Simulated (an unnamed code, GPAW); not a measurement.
# WS2: second-harmonic generation and kin

Aim: the second-order susceptibility of WS2, which has no centre of inversion. The cell is first relaxed with the unnamed code.

Main program and level: GPAW 26.7.0; DFT, RPBE, plane-wave PAW (GPAW data sets), scalar-relativistic, independent-particle second-harmonic generation.

Report form: the programs' logs are mostly left out.

### 1. Starting point

The cell holds 3 atoms: 1 W and 2 S. Cell: a = 3.180 Å, b = 3.180 Å, c = 30.050 Å, α = 90.0°, β = 90.0°, γ = 120.0°. It derives from WS2. One layer cut from layered WS2. Vacuum lies along c. The height across the vacuum is the one that the program set for its solve, not the one typed.

### 2. Relaxation

The structure was built or cut out here, so it is relaxed before any spectrum is computed.

This step: DFT, RPBE, plane-wave PAW, default files, scalar-relativistic, relaxation (unnamed code).

Contents of input.yaml:

```yaml
crystal:
  lattice:
    - [3.18, 0.0, 0.0]
    - [-1.59, 2.75396078, 0.0]
    - [0.0, 0.0, 19.125]
  atoms:
    - { symbol: W, position: [0.0, 0.0, 0.5] }
    - { symbol: S, position: [0.33333333, 0.66666667, 0.41830065] }
    - { symbol: S, position: [0.33333333, 0.66666667, 0.58169935] }
  periodic: [true, true, false]
kpoints:
  mp_grid: { grid: [8, 8, 1] }
scf:
  occupations: { method: fermi_dirac, width: 0.05 }
hamiltonian:
  xc: rpbe
output:
  forces: true
  stress: true
relax:
  f_tol: 0.02
  max_steps: 50
  cell: {}
```

Run with:

```bash
> dft run input.yaml --threads 1 --pin off --max-ram 4096MiB --backend cpu --events-out ev --progress --plain --runs-dir out
```

The job ended after 19 s (1 thread of Arm Neoverse V2, shared host; peak memory 0.41 GiB).

With the open boundary the program solves in a cell lengthened to 30.1 Å along the normal; volumes below are of that cell.

Relaxation path:

```tsv
step	energy less that of the first step (eV)	largest force component (eV/Å)	volume (Å³)
1	0.0000	0.4096	263.17
2	-0.0162	0.0968	268.81
3	-0.0168	0.0153	268.49
4	-0.0168	0.0020	268.09
5*	-0.0170	0.0021	268.09
```

Relaxation steps marked * repeat the geometry before them on a plane-wave basis chosen anew for their cell, so energy and pressure can jump there.

Forces are held to the 12 operations that the run works with; a distortion that breaks them can't arise in this run.

```tsv
cell as run	before	after	change
a (Å)	3.180	3.210	+0.9 %
b (Å)	3.180	3.210	+0.9 %
```

The atoms that moved most (Å, along periodic axes as changes of fractional coordinates times the final cell, across vacuum about the mean position):

```tsv
atom	dx	dy	dz	length
S2	0.000	0.000	-0.011	0.011
S3	0.000	0.000	0.011	0.011
```

Final coordinates:

```cif
data_structure
_symmetry_space_group_name_H-M 'P 1'
_symmetry_Int_Tables_number 1
_cell_length_a 3.2096
_cell_length_b 3.2096
_cell_length_c 30.0500
_cell_angle_alpha 90.000
_cell_angle_beta 90.000
_cell_angle_gamma 120.000
_cell_volume 268.09
loop_
_atom_site_label
_atom_site_type_symbol
_atom_site_fract_x
_atom_site_fract_y
_atom_site_fract_z
_atom_site_occupancy
W1 W 0.00000 0.00000 0.31822 1
S2 S 0.33333 0.66667 0.26587 1
S3 S 0.33333 0.66667 0.37057 1
```

The relaxation ends with a largest force component of 0.0021 eV/Å.

### 3. Ground state

The self-consistent density comes first; it also tells whether there is a gap, which decides the occupations and the need for a Drude term.

This step: DFT, RPBE, plane-wave PAW (GPAW data sets), scalar-relativistic, ground state (GPAW 26.7.0).

The cell differs from the one that the last finished run ended in (c 30.050 → 19.125 Å).

Contents of gs.py:

```python
from ase import Atoms
from ase.dft.bandgap import bandgap
from gpaw import GPAW, PW, FermiDirac

atoms = Atoms(['W', 'S', 'S'],
              cell=[[3.20960895, 0.00000000, 0.00000000],
                    [-1.60480448, 2.77960289, 0.00000000],
                    [0.00000000, 0.00000000, 19.12500000]],
              scaled_positions=[[0.00000000, 0.00000000, 0.50000000],
                                [0.33333333, 0.66666667, 0.41774783],
                                [0.33333333, 0.66666667, 0.58225217]],
              pbc=[True, True, False])
atoms.calc = GPAW(mode=PW(450), xc='RPBE', kpts={'size': (8, 8, 1), 'gamma': True},
                  occupations=FermiDirac(0.05), maxiter=150, txt='gs.txt')
print('energy (eV)', atoms.get_potential_energy())
print('Fermi level (eV)', atoms.calc.get_fermi_level())
print('valence electrons', atoms.calc.get_number_of_electrons())
print('gap (eV)', bandgap(atoms.calc, output=None)[0])
print('direct gap (eV)', bandgap(atoms.calc, direct=True, output=None)[0])
atoms.calc.write('gs.gpw')
```

Run with:

```bash
> OMP_NUM_THREADS=1 python gs.py
```

Read-outs, printed or worked out from the files:

| Property | Result |
| --- | --- |
| energy | -21.06 eV |
| Fermi energy | -0.3128 eV |
| gap on the k-mesh | 1.995 eV |
| direct gap on the mesh | 2.178 eV |
| electrons | 26 |

There is a gap, 2.00 eV on this mesh (points off the mesh can give less).

### 4. Momentum matrix elements

Second-order sums need momentum matrix elements between all pairs of bands on a mesh that isn't folded by the point group.

This step: DFT, RPBE, plane-wave PAW (GPAW data sets), scalar-relativistic, bands at fixed density, momentum matrix elements (GPAW 26.7.0).

Contents of nlo.py:

```python
from ase.dft.bandgap import bandgap
from gpaw import GPAW, FermiDirac
from gpaw.nlopt.matrixel import make_nlodata

calc = GPAW('gs.gpw').fixed_density(kpts={'size': (24, 24, 1), 'gamma': True}, nbands=32, convergence={'bands': 26},
                                    occupations=FermiDirac(0.001), symmetry={'point_group': False, 'time_reversal': True}, txt='nlo.txt')
print('gap (eV)', bandgap(calc, output=None)[0])
print('direct gap (eV)', bandgap(calc, direct=True, output=None)[0])
print('top band over the Fermi level (eV)', min(calc.get_eigenvalues(kpt=k)[25] for k in range(len(calc.get_ibz_k_points()))) - calc.get_fermi_level())
calc.write('nlo.gpw', mode='all')
make_nlodata('nlo.gpw', ni=1, nf=26).write('mml.npz')
```

Run with:

```bash
> OMP_NUM_THREADS=1 python nlo.py
```

Numbers from this step:

| Quantity | Value |
| --- | --- |
| direct gap on the mesh | 1.740 eV |

### 5. Second-harmonic generation

The second-order response, which needs sums over three bands.

This step: DFT, RPBE, plane-wave PAW (GPAW data sets), scalar-relativistic, independent-particle second-harmonic generation (GPAW 26.7.0).

Contents of shg.py:

```python
import numpy as np
from gpaw.mpi import world
from gpaw.nlopt.basic import NLOData
from gpaw.nlopt.shg import get_shg

nlodata = NLOData.load('mml.npz', comm=world)
w = np.linspace(0.05, 6, 121)
for pol in ['xxy']:
    x = get_shg(nlodata, freqs=w, eta=0.1, pol=pol, eshift=0.5, gauge='lg', out_name=f'shg_{pol}.npy')
    np.savetxt(f'shg_{pol}.txt', np.c_[w, x[1].real * 1e12, x[1].imag * 1e12], fmt='%.5g', header='eV, Re and Im chi(2) in pm/V')
```

Run with:

```bash
> OMP_NUM_THREADS=1 python shg.py
```

This step gave:

- largest chi(2) component at low energy: 64.14 nm pm/V
- largest chi(2) at a resonance: 378.4 nm pm/V

The |χ(2)(−2ω;ω,ω)|, xxy by pump photon energy:

pump photon energy (eV), |χ(2)(−2ω;ω,ω)|, xxy (nm pm/V) and a bar:
```
     0.25         67 ####
     0.50         77 #####
     0.75        100 #######
     1.00        163 #############
     1.25        209 #################
     1.50        265 ######################
     1.75        315 ##########################
     2.00        160 ############
     2.25        358 ##############################
     2.50        308 #########################
     2.75        254 #####################
     3.00        251 ####################
     3.25        277 #######################
     3.50        361 ##############################
     3.75        221 ##################
     4.00        219 ##################
     4.25        153 ############
     4.50        166 #############
     4.75         92 ######
     5.00        131 ##########
     5.25         98 #######
     5.50         53 ###
     5.75         19 
     6.00         34 #
```

### 6. What came out

* largest chi(2) component at low energy (second-harmonic generation, xxy, scissors 0.5 eV): 64.1 nm pm/V

What this shows: The largest component at low energy is 64.1 nm pm/V with a scissors shift of 0.5 eV; the highest resonance of the components run reaches 378 nm pm/V on the program's fine grid, a height that hangs on mesh and broadening. Heights and fine structure depend on the k-mesh and the broadening typed. These are independent-particle sums without local fields or excitons; the scissors shift is typed, and χ(2) falls as the gap grows. The scripts print values over the cell's volume; the tables give them times the cell height, 1.91 nm. Spin-orbit coupling is left out although heavy atoms are present. Besides steps told in other documents, this task had 2 runs with a known fault of program or setting; those not told in a step above aren't shown.

[Machine, clock and banner lines and Python warnings are left out of the logs.]

[Logs are printed without paths, hosts, clocks, repeated set-up lines and the standing remarks that a program may print on its own settings, such as how far it seeks lower states.]

[Hosts, paths, dates, database ids (printed as entryN), source tags and the programs' standing remarks are cut or masked in the printed files.]
